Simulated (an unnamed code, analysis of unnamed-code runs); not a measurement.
# Li2ZnCl4 (Fd-3m): V_Li, q = 0, part 3 of 3

Aim: the structure, spin and electronic states of V_Li in Li2ZnCl4 (Fd-3m) with charge 0. The model is a cell of 56 host atoms with 1 Li taken out.

unnamed code; plane-wave PAW DFT, PBEsol; relaxation and single points of a defect supercell.

So far. Step 3 (Single point): Under PBEsol at the zone centre alone, the highest filled state is spin down, spread over 34 of 55 atoms, and the lowest empty one, 0.07 eV above it, is spin down, spread over 23 of 55 atoms.

## Step 4: A twin run

Level of this step: plane-wave PAW DFT, PBEsol; relaxation of a defect supercell at fixed charge, one choice changed; PAW set soft_1 (unnamed code).

The first relaxation is repeated from another random start, with a change in its input.

q0_M1.try0/input.yaml reads:

```yaml
crystal:
  lattice:
    - [10.23227833, 0.0, 0.0]
    - [0.0, 10.23227833, 0.0]
    - [0.0, 0.0, 10.23227833]
  atoms:
    - { symbol: Li, position: [0.375, 0.375, 0.625] }
    - { symbol: Li, position: [0.375, 0.875, 0.125] }
    - { symbol: Li, position: [0.875, 0.375, 0.125] }
[... 1 atom line left out ...]
    - { symbol: Li, position: [0.375, 0.125, 0.875] }
[... 1 atom line left out ...]
    - { symbol: Li, position: [0.875, 0.125, 0.375] }
[... 1 atom line left out ...]
    - { symbol: Li, position: [0.125, 0.125, 0.625] }
[... 5 atom lines left out ...]
    - { symbol: Li, position: [0.625, 0.375, 0.375] }
    - { symbol: Li, position: [0.625, 0.875, 0.875] }
[... 9 atom lines left out ...]
    - { symbol: Cl, position: [0.37837204, 0.62162796, 0.62162796] }
[... 13 atom lines left out ...]
    - { symbol: Cl, position: [0.87162796, 0.62837204, 0.62837204] }
[... 3 atom lines left out ...]
    - { symbol: Cl, position: [0.62837204, 0.87162796, 0.62837204] }
[... 3 atom lines left out ...]
    - { symbol: Cl, position: [0.62837204, 0.62837204, 0.87162796] }
[... 2 atom lines left out ...]
    - { symbol: Cl, position: [0.62162796, 0.37837204, 0.62162796] }
[... 4 atom lines left out ...]
    - { symbol: Cl, position: [0.62162796, 0.62162796, 0.37837204] }
  supercell: [1, 1, 1]
  defects: [{ vacancy: 11 }]
basis:
  ecutwfc: 420
  xc_grid: 2
hamiltonian:
  xc: pbesol
  pseudopotentials: { kind: paw, paw: { folder: soft_1 }, xc_functional: pbe }
kpoints:
  mp_grid: { grid: [1, 1, 1] }
magnetization:
  spin_polarized: true
  initial_magnetization: 3
  spin_locking: { lock_magnetization: hard }
scf:
  occupations: { method: fermi_dirac, width: 0.01 }
  max_iter: 80
output:
  forces: true
  charged_corrections:
    epsilon: 3.24
    static_epsilon: 8.04
    defect_position: [0.625, 0.625, 0.625]
relax:
  f_tol: 0.01
  max_steps: 40
  random_displacement: { amplitude: 0.05, seed: 4602 }
```

Run with:

```sh
$ dft run input.yaml --threads 4 --pin off --max-ram 7536MiB --backend cpu --events-out ev --progress --plain --runs-dir out
```

Numbers of over 12 decimals in the logs are rounded to 6 here.

The log of the run:

```text
[...]
Crystal: 55 atoms, lattice volume = 1071.315 Å³
Basis set: ecut = 420 eV, 20863 PW (Γ), exchange–correlation on 144×144×144 points (8 copies of the dense FFT grid, shifted against one another)
Bands: 239, of which v1, the nominal top of the filled ones, is band 183 counted from 1 (182 counted from 0)
Symmetry: 1 space group operations
k-points: 1
[...]
Starting moments: Σ|m| = 3 μB on 55 of 55 sites
[...]
SCF iter   1: F=—  HF=-63333.126310 eV  |F-HF|=—  |Δ(HF+E_count)|=         —  Δρ=4.58e-2 (↑3.99e-2 ↓4.58e-2)  dr2=5.63e1  dr2_m=3.86e-1  M=3.000 μB ∫|m|=3.022 μB  β_m=0.30  ethr=3.10e-3  ⟨swp⟩=8.0  Hψ=2574  notcnv=0  defer=78
[...]
SCF iter  22: F=-63314.123643 eV  HF=-63314.123643 eV  |F-HF|=8.94e-9  |Δ(HF+E_count)|=   1.82e-8  Δρ=1.55e-6 (↑6.48e-7 ↓1.55e-6)  dr2=7.79e-8  dr2_m=5.16e-9  M=3.000 μB ∫|m|=3.008 μB  ethr=1.96e-10  ⟨swp⟩=2.0  Hψ=807  notcnv=0
SCF 1 converged in 22 iterations: F = -63314.123643 eV  dr2 = 7.79e-8
[...]
relax step   1: F+E_penalty+E_count = -63314.12364345 eV  Δ(F+E_penalty+E_count) = +0.000e0 eV  max|allowed force component| = 7.800e-1 eV/Å  Δτ_max = 0.0000 Å  (22 SCF iters, dr2 threshold 2.50e-6 eV, accepted)
[...]
relax step   2: F+E_penalty+E_count = -63314.35983121 eV  Δ(F+E_penalty+E_count) = -2.362e-1 eV  max|allowed force component| = 4.426e-1 eV/Å  Δτ_max = 0.0839 Å  (11 SCF iters, dr2 threshold 3.80e-5 eV, accepted)
[...]
relax step   5: F+E_penalty+E_count = -63314.46109605 eV  Δ(F+E_penalty+E_count) = +2.817e-4 eV  max|allowed force component| = 1.134e-2 eV/Å  Δτ_max = 0.0176 Å  (12 SCF iters, rejected (line search))
[...]
relax step   7: F+E_penalty+E_count = -63314.46214063 eV  Δ(F+E_penalty+E_count) = -4.563e-4 eV  max|allowed force component| = 3.201e-3 eV/Å  Δτ_max = 0.0087 Å  (11 SCF iters, accepted)
NSCF: frozen V_eff on 1 k-points
[...]
SCF converged after 11 iterations
Stability checked in part: among states of this total moment the steps that led to this state did not find it unstable. No probe was made; neither looks for a lower state of another moment (fixed_total_moment; see scf.lower_state_search)
Magnetization: 3.0000 μB (184.0000 up, 181.0000 down)
Absolute magnetization: 3.0104 μB (∫|ρ↑−ρ↓|, with the PAW one-centre terms)
[...]
Per-site moments (μB) at R_I (Å): [(0.00371672, 1.027496), (0.00379153, 1.031439), (0.00379211, 1.031627), [... 52 left out ...]
Free energy (F): -63314.462141 eV
[...]
Internal energy: -63314.446484 eV  (E = F + TS)
E sigma→0 (E₀):  -63314.454312 eV
Entropy (-TS):   -0.015657 eV (-0.285 meV/atom)
Fermi energy:    4.121391 (↑ 6.247173, ↓ 2.085319) eV
[...]
--- Forces (eV/Å), atoms counted from 1 ---
  atom   1  Li     0.00110427     0.00207724    -0.00019546
  atom   2  Li    -0.00005789    -0.00027652    -0.00051332
  [... 3 atoms left out ...]
  atom   6  Li     0.00103212    -0.00064948     0.00163363
  [... 7 atoms left out ...]
  atom  14  Li    -0.00046291     0.00125152     0.00100347
  atom  15  Li    -0.00038219    -0.00140619    -0.00208888
  [... 9 atoms left out ...]
  atom  25  Cl    -0.00006947    -0.00230385    -0.00238602
  [... 13 atoms left out ...]
  atom  39  Cl    -0.00019670     0.00139511     0.00188319
  [... 3 atoms left out ...]
  atom  43  Cl     0.00311178    -0.00053732     0.00309349
  [... 3 atoms left out ...]
  atom  47  Cl     0.00220593     0.00193149    -0.00016433
  [... 2 atoms left out ...]
  atom  50  Cl    -0.00059047    -0.00111689    -0.00082177
  [... 4 atoms left out ...]
  atom  55  Cl    -0.00108796    -0.00081246     0.00029128
  max |Σ_I F_I| component: 1.61e-5 eV/Å
--- Band table (eV) ---
[...]
--- Relaxed structure (7 steps of the walk, 6 accepted, 0 SCFs on fresh bases) ---
  F+E_penalty+E_count = -63314.46214063 eV   max|allowed force component| = 3.201e-3 eV/Å
  atoms:
    - { symbol: Li, position: [0.381398, 0.380642, 0.630406] }
    - { symbol: Li, position: [0.374006, 0.874570, 0.125881] }
[...]
- { symbol: Li, position: [0.381424, 0.630204, 0.380934] }
[...]
- { symbol: Li, position: [0.630884, 0.380687, 0.380999] }
    - { symbol: Li, position: [0.621985, 0.867504, 0.867804] }
[...]
- { symbol: Cl, position: [0.379514, 0.624978, 0.625263] }
[...]
- { symbol: Cl, position: [0.870350, 0.625765, 0.625988] }
    [... 3 atoms left out ...]
    - { symbol: Cl, position: [0.626353, 0.869602, 0.625978] }
    [... 3 atoms left out ...]
    - { symbol: Cl, position: [0.626379, 0.625752, 0.869899] }
    [... 2 atoms left out ...]
    - { symbol: Cl, position: [0.625659, 0.378876, 0.625249] }
    [... 4 atoms left out ...]
    - { symbol: Cl, position: [0.625642, 0.624906, 0.379040] }
```

The job ended after 93 s (4 threads of Arm Neoverse V2, shared host; peak memory 1.6 GiB).

The change under test: higher spin. Keys that steer the run, such as step limits, occupations and the start, can differ too, as the input shows.

Step by step:

```csv
step,energy less that of the first step (eV),largest force component (eV/Å)
1,0.0000,0.7800
2,-0.2362,0.4426
3,-0.3331,0.0421
4,-0.3377,0.0166
5,-0.3375,0.0113
6,-0.3380,0.0176
7,-0.3385,0.0032
```

Relaxation step 5 was tried and not accepted.

The atoms that moved most (Å, from the sites as typed, ahead of the random displacement, the mean shift of all atoms taken out):

```csv
atom,dx,dy,dz,length
Li8,-0.076,-0.037,-0.075,0.113
Li4,-0.076,-0.075,-0.037,0.113
Li15,-0.036,-0.075,-0.075,0.112
Li14,0.055,0.060,0.060,0.101
Li6,0.060,0.055,0.060,0.101
Li1,0.060,0.059,0.054,0.100
Cl31,-0.046,-0.046,-0.046,0.080
Cl32,0.030,0.030,0.030,0.052
```

With the change (higher spin) the relaxation ends 4.127 eV above the first.

From the caveats of place-levels on the PBEsol run of this state at the zone centre alone, each cut to its opening words:

- charge 0 (1 μB): its only k-point is the zone centre, where a defect's energies can be off by tenths of an eV or more
- charge 0 (1 μB): flagged: stability check not made

The relaxation ends 6.2 meV an atom lower than the displaced start, with a largest force component of 0.0032 eV/Å.

## Step 5: What came out

```
charge                                                                 : 0
total moment                                                           : 1.00 μB, locked in the input
energy gained in the first finished relaxation of this state as set up : 0.36 eV, from the randomly displaced start
largest displacement from the ideal sites                              : 0.12 Å
atoms nearest to the centre                                            : Cl 2.53, Cl 2.53, Cl 2.53, Cl 2.54, Cl 2.54, Cl 2.54 Å
highest filled state at the first k-point                              : spin down, spread over 34 of 55 atoms
lowest empty state at the first k-point                                : 0.07 eV above it, spin down, spread over 23 of 55 atoms
largest moment in an atom's sphere                                     : 0.06 μB on Cl25; 5 others come within a tenth of that
```

What this shows: At charge 0 the cell relaxes by 0.36 eV from its start (a figure that depends in part on that start) in its first finished relaxation; after the last one (PBEsol) atoms stand up to 0.12 Å from the ideal sites; at the first k-point the highest filled state is spread over 34 of 55 atoms and the lowest empty one lies 0.07 eV above it. place-levels (PBEsol) holds charge 0 at 1 μB, and puts (0/−1) at 0.37 eV above the valence top, with a gap of 4.19 eV. The energy fell by 0.365 eV from the randomly displaced start; against the sites as typed, Li8 ends farthest off, by 0.12 Å, once the mean shift is taken out. Under PBEsol the spin or a carrier reads as spread out; as far as it is, those hyperfine couplings shrink as the cell grows and aren't those of a centre alone. With the change (higher spin) the relaxation ends 4.127 eV above the first. Limits: sampling at the zone centre alone can move energies of charged and open-shell states by tenths of an eV or more in cells of this size; PBEsol makes the gap too small and tends to spread out bound carriers.

[Logs are printed without paths, hosts, clocks, repeated set-up lines and the standing remarks that a program may print on its own settings, such as how far it seeks lower states.]

[Hosts, paths, dates, database ids (printed as entryN), source tags and the programs' standing remarks are cut or masked in the printed files.]

[A defect's name tells the site on which it was built; relaxed atoms can leave that site.]

[For some hosts the program warned that the k-mesh of the response run may be too coarse for force constants and the static dielectric constant; such warnings are not shown here.]
